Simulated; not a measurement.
# How many bands does the GW gap of Te (P3_121) need?

Aim: see how the G0W0 gap of Te (P3_121) on PBE moves with empty bands and screening cutoff, and what each rung costs.

Program: an electronic-structure code. Level of theory: G0W0 on PBE, plane waves, PAW; PAW set soft_1. Results are calculated unless marked as measured.

Most raw output is cut from this account.

### Step 1. The structure

The structure is trigonal, space group P3_121 (No. 152). Conventional cell: a = 4.457 Å, b = 4.457 Å, c = 5.929 Å, α = 90.00°, β = 90.00°, γ = 120.00°. Nearest to Te lie 2 Te at 2.84 Å.

The cell and positions come from the Crystallography Open Database and are kept as given unless a step says otherwise. Spin-orbit coupling is left out unless a step names it.

### Step 2. 107 empty bands, screening to 60 eV

Now the one-shot GW correction: screening in the RPA, then the self-energy of the levels asked for. This step takes PAW set soft_1 files.

File input.yaml:

```yaml
crystal:
  lattice:
    - [4.4572, 0.0, 0.0]
    - [-2.2286, 3.8600484297, 0.0]
    - [0.0, 0.0, 5.929]
  atoms:
    - { symbol: Te, position: [0.2633, 0.0, 0.3333333333] }
    - { symbol: Te, position: [0.0, 0.2633, 0.6666666667] }
    - { symbol: Te, position: [0.7367, 0.7367, 0.0] }
kpoints:
  mp_grid: { grid: [6, 6, 4] }
hamiltonian:
  xc: pbe
  pseudopotentials: { kind: paw, paw: { folder: soft_1 } }
scf:
  occupations: { method: fixed }
gw:
  n_empty_bands: 107
  ecut_chi: 60
  qp_bands: [v2, c2]
  qp_kpoints: band_edges
  screening: { model: contour_deformation }
```

Command:

```sh
dft run input.yaml --threads 3 --pin off --max-ram 92160MiB --backend cuda --events-out ev --progress --plain --runs-dir out --devices 1 --max-vram 13GiB
```

It took 22 s on 1 × NVIDIA H100 80GB HBM3 (shared by 6 runs) with 3 threads of AMD EPYC 7R13 (Zen 3), shared host; peak memory 1.2 GiB.

Numbers from this step:

```yaml
bands_summed: 131
rpa_eps_infinity_on_this_mesh_eigenvalues: 48.55, 333.8, 333.8
plane_waves_in_the_screening_matrix: 109
q_points_in_the_mesh: 144
g0w0_gap_on_the_mesh: 0.3889 eV
k_of_the_valence_top: 0.3333, 0.3333, -0.5
k_of_the_conduction_bottom: 0.3333, 0.3333, -0.5
starting_gap_on_the_mesh: 0.1831 eV
z_at_the_valence_top: 0.7202
z_at_the_conduction_bottom: 0.7251
least_direct_g0w0_gap_on_the_computed_points: 0.3889 eV
```

The gap on the mesh goes from 0.18 eV to 0.39 eV, a correction of +0.21 eV. Between the two edge states, bare exchange in place of the xc potential would open the gap by 3.74 eV, and correlation takes back 3.54 eV.

### Step 3. 304 empty bands, screening to 120 eV

Bands and screening cutoff are moved together, since each hides the error of the other.

Edit input.yaml of step 2 so:

```diff
@@ -17,4 +17,4 @@
 gw:
-  n_empty_bands: 107
-  ecut_chi: 60
+  n_empty_bands: 304
+  ecut_chi: 120
   qp_bands: [v2, c2]
```

It took 33 s on 1 × NVIDIA H100 80GB HBM3 (shared by 6 runs) with 3 threads; peak memory 1.7 GiB.

Numbers from this step:

```
bands summed                                 : 328
RPA ε∞ on this mesh (eigenvalues)            : 48.51, 333.7, 333.7
plane waves in the screening matrix          : 299
q-points in the mesh                         : 144
G0W0 gap on the mesh                         : 0.4200 eV
k of the valence top                         : 0.3333, 0.3333, -0.5
k of the conduction bottom                   : 0.3333, 0.3333, -0.5
starting gap on the mesh                     : 0.1831 eV
Z at the valence top                         : 0.7171
Z at the conduction bottom                   : 0.7225
least direct G0W0 gap on the computed points : 0.4200 eV
```

Against the run with 6×6×4 mesh, 107 empty bands, screening to 60 eV, PAW set soft_1 files, the gap moves by +0.03 eV.

### Step 4. 655 empty bands, screening to 200 eV

Edit input.yaml of step 3 so:

```diff
@@ -17,4 +17,4 @@
 gw:
-  n_empty_bands: 304
-  ecut_chi: 120
+  n_empty_bands: 655
+  ecut_chi: 200.0
   qp_bands: [v2, c2]
```

Elapsed: 3.6 min, on 1 × NVIDIA H100 80GB HBM3 (shared by 6 runs) with 3 threads; peak memory 3.5 GiB.

This step gave:

* bands summed: 679
* RPA ε∞ on this mesh (eigenvalues): 48.51, 333.7, 333.7
* plane waves in the screening matrix: 673
* G0W0 gap on the mesh: 0.5050 eV
* k of the valence top: 0.3333, 0.3333, -0.5
* k of the conduction bottom: 0.3333, 0.3333, -0.5
* starting gap on the mesh: 0.1831 eV
* least direct G0W0 gap on the computed points: 0.5050 eV

Against the run with 6×6×4 mesh, 304 empty bands, screening to 120 eV, PAW set soft_1 files, the gap moves by +0.09 eV.

### Step 5. Changing the k mesh: 6×6×2 mesh, 304 empty bands, screening to 120 eV, PAW set soft_1 files

A second mesh at equal bands and cutoff isolates the sampling error. Bands and cutoff differ from the step before, so it is read against an earlier run that matches them.

Edit input.yaml of step 4 so:

```diff
@@ -10,3 +10,3 @@
 kpoints:
-  mp_grid: { grid: [6, 6, 4] }
+  mp_grid: { grid: [6, 6, 2] }
 hamiltonian:
@@ -17,4 +17,4 @@
 gw:
-  n_empty_bands: 655
-  ecut_chi: 200.0
+  n_empty_bands: 304
+  ecut_chi: 120
   qp_bands: [v2, c2]
```

Elapsed: 26 s, on 1 × NVIDIA H100 80GB HBM3 (shared by 6 runs) with 3 threads; peak memory 1.4 GiB.

Numbers from this step:

```yaml
bands_summed: 328
rpa_eps_infinity_on_this_mesh_eigenvalues: 53.28, 617.8, 617.8
plane_waves_in_the_screening_matrix: 299
g0w0_gap_on_the_mesh: 0.4197 eV
k_of_the_valence_top: 0.3333, 0.3333, -0.5
k_of_the_conduction_bottom: 0.3333, 0.3333, -0.5
starting_gap_on_the_mesh: 0.1839 eV
least_direct_g0w0_gap_on_the_computed_points: 0.4197 eV
```

Against the run with 6×6×4 mesh, 304 empty bands, screening to 120 eV, PAW set soft_1 files, the gap moves by −0.0002 eV.

### Step 6. Changing the frequency model: 6×6×4 mesh, 304 empty bands, screening to 120 eV, plasmon pole, PAW set soft_1 files

A plasmon pole stands in for the full frequency dependence of the screening; this run shows what that costs in accuracy.

Edit input.yaml of step 5 so:

```diff
@@ -10,3 +10,3 @@
 kpoints:
-  mp_grid: { grid: [6, 6, 2] }
+  mp_grid: { grid: [6, 6, 4] }
 hamiltonian:
@@ -21,2 +21,2 @@
   qp_kpoints: band_edges
-  screening: { model: contour_deformation }
+  screening: { model: godby_needs }
```

Elapsed: 53 s, on 1 × NVIDIA H100 80GB HBM3 (shared by 6 runs) with 3 threads; peak memory 2.6 GiB; 1.7 min of CPU time.

Numbers from this step:

```
bands summed                                 : 328
plasmon-pole fit frequency                   : 25.47 eV
RPA ε∞ on this mesh (eigenvalues)            : 48.51, 333.7, 333.7
plane waves in the screening matrix          : 299
G0W0 gap on the mesh                         : 0.4449 eV
k of the valence top                         : 0.3333, 0.3333, -0.5
k of the conduction bottom                   : 0.3333, 0.3333, -0.5
starting gap on the mesh                     : 0.1831 eV
least direct G0W0 gap on the computed points : 0.4449 eV
```

Against the run with 6×6×4 mesh, 304 empty bands, screening to 120 eV, PAW set soft_1 files, the gap moves by +0.02 eV.

### Step 7. Changing the files: 6×6×4 mesh, 304 empty bands, screening to 120 eV, hard PAW files

Other atomic data (hard PAW) test the pseudisation: the cutoff goes from 420 to 640 eV, with the same valence electrons.

This step: G0W0 on PBE, plane waves, PAW.

Edit input.yaml of step 6 so:

```diff
@@ -13,3 +13,3 @@
   xc: pbe
-  pseudopotentials: { kind: paw, paw: { folder: soft_1 } }
+  pseudopotentials: { kind: paw, source: dft }
 scf:
@@ -21,2 +21,2 @@
   qp_kpoints: band_edges
-  screening: { model: godby_needs }
+  screening: { model: contour_deformation }
```

It took 63 s on 1 × NVIDIA H100 80GB HBM3 (shared by 6 runs) with 3 threads; peak memory 2 GiB.

Numbers from this step:

```
bands summed                                 : 328
RPA ε∞ on this mesh (eigenvalues)            : 48.41, 327.3, 327.3
plane waves in the screening matrix          : 299
G0W0 gap on the mesh                         : 0.4186 eV
k of the valence top                         : 0.3333, 0.3333, -0.5
k of the conduction bottom                   : 0.3333, 0.3333, -0.5
starting gap on the mesh                     : 0.1844 eV
least direct G0W0 gap on the computed points : 0.4186 eV
```

Against the run with 6×6×4 mesh, 304 empty bands, screening to 120 eV, PAW set soft_1 files, the gap moves by −0.001 eV.

### Step 8. Side by side

Times are wall times on 1 × NVIDIA H100 80GB HBM3 (shared by 6 runs) with 3 threads of AMD EPYC 7R13 (Zen 3), shared host, good to a factor of about two.

| mesh | files | frequency | bands summed | cutoff (eV) | start (eV) | G0W0 (eV) | time | host memory (GiB) |
| --- | --- | --- | --- | --- | --- | --- | --- | --- |
| 6×6×4 | PAW set soft_1 | contour deformation | 131 | 60 | 0.183 | 0.389 | 22 s | 1.2 |
| 6×6×4 | PAW set soft_1 | contour deformation | 328 | 120 | 0.183 | 0.420 | 33 s | 1.7 |
| 6×6×4 | PAW set soft_1 | contour deformation | 679 | 200 | 0.183 | 0.505 | 3.6 min | 3.5 |
| 6×6×2 | PAW set soft_1 | contour deformation | 328 | 120 | 0.184 | 0.420 | 26 s | 1.4 |
| 6×6×4 | PAW set soft_1 | plasmon pole | 328 | 120 | 0.183 | 0.445 | 53 s | 2.6 |
| 6×6×4 | hard PAW | contour deformation | 328 | 120 | 0.184 | 0.419 | 63 s | 2.0 |

How the two edges are built up, in eV (the quasiparticle level is the starting level plus Σx plus Σc less Vxc):

| run | edge | start | Σx | Σc | Vxc | Z | QP |
| --- | --- | --- | --- | --- | --- | --- | --- |
| 131 bands | valence top | 8.71 | -15.32 | 0.85 | -14.54 | 0.72 | 8.78 |
| 131 bands | conduction bottom | 8.89 | -10.94 | -2.69 | -13.91 | 0.73 | 9.17 |
| 328 bands | valence top | 8.71 | -15.32 | 0.50 | -14.54 | 0.72 | 8.43 |
| 328 bands | conduction bottom | 8.89 | -10.94 | -3.01 | -13.91 | 0.72 | 8.85 |
| 679 bands | valence top | 8.71 | -15.32 | 0.27 | -14.54 | 0.72 | 8.20 |
| 679 bands | conduction bottom | 8.89 | -10.94 | -3.15 | -13.91 | 0.72 | 8.70 |

### Step 9. Results

```yaml
131_bands_60_ev: 0.389 eV
328_bands_120_ev: 0.420 eV
679_bands_200_ev: 0.505 eV
mesh_and_start: 6×6×4, PBE
```

In words: From 131 to 679 bands the gap moves by +0.12 eV while the time grows 9.8-fold. Σc changes by −0.58 eV at the valence top and −0.47 eV at the conduction bottom, so the levels themselves move more than the gap between them. On the 6×6×2 mesh in place of 6×6×4 the gap differs by −0.0002 eV, of which +0.001 eV is already in the start. The plasmon-pole model gives +0.02 eV against contour deformation, 11 % of the correction, and saved no time in this program. Hard PAW files move the gap by −0.001 eV at equal bands and cutoff, +0.001 eV of it in the start. The 6×6×4 mesh is coarse for this cell (its supercell is 24 Å along the shortest edge). The RPA ε∞ on it, from the PBE start, is 48.51 and 333.69; such meshes misread the long-range screening, most where the gap is narrow. With atoms this heavy and so narrow a gap, spin-orbit coupling can invert the bands. These scalar-relativistic gaps are then model values, not to be set against experiment, and a spin-orbit change taken from DFT can't simply be added. On this mesh the RPA ε∞ passes 90, more than nearly any semiconductor shows; a coarse mesh does this where one point with a narrow direct gap carries much weight. The screening is then too strong, and the G0W0 gap should not be taken as the material's. The program marks a band-edge row as in doubt, so the gap is less sure than its digits.

[Paths, hosts, dates, memory and timing lines, banners, echoed tables and standing remarks are left out of the program output.]

[Logs are printed without paths, hosts, clocks, repeated set-up lines and the standing remarks that a program may print on its own settings, such as how far it seeks lower states.]

[Runs of the session that timed out or met a known fault of the program may be left out.]

[Cells called generated may have been cut or substituted from an entry of the Crystallography Open Database or the Materials Project.]

[Hosts, paths, dates, database ids (printed as entryN), source tags and the programs' standing remarks are cut or masked in the printed files.]
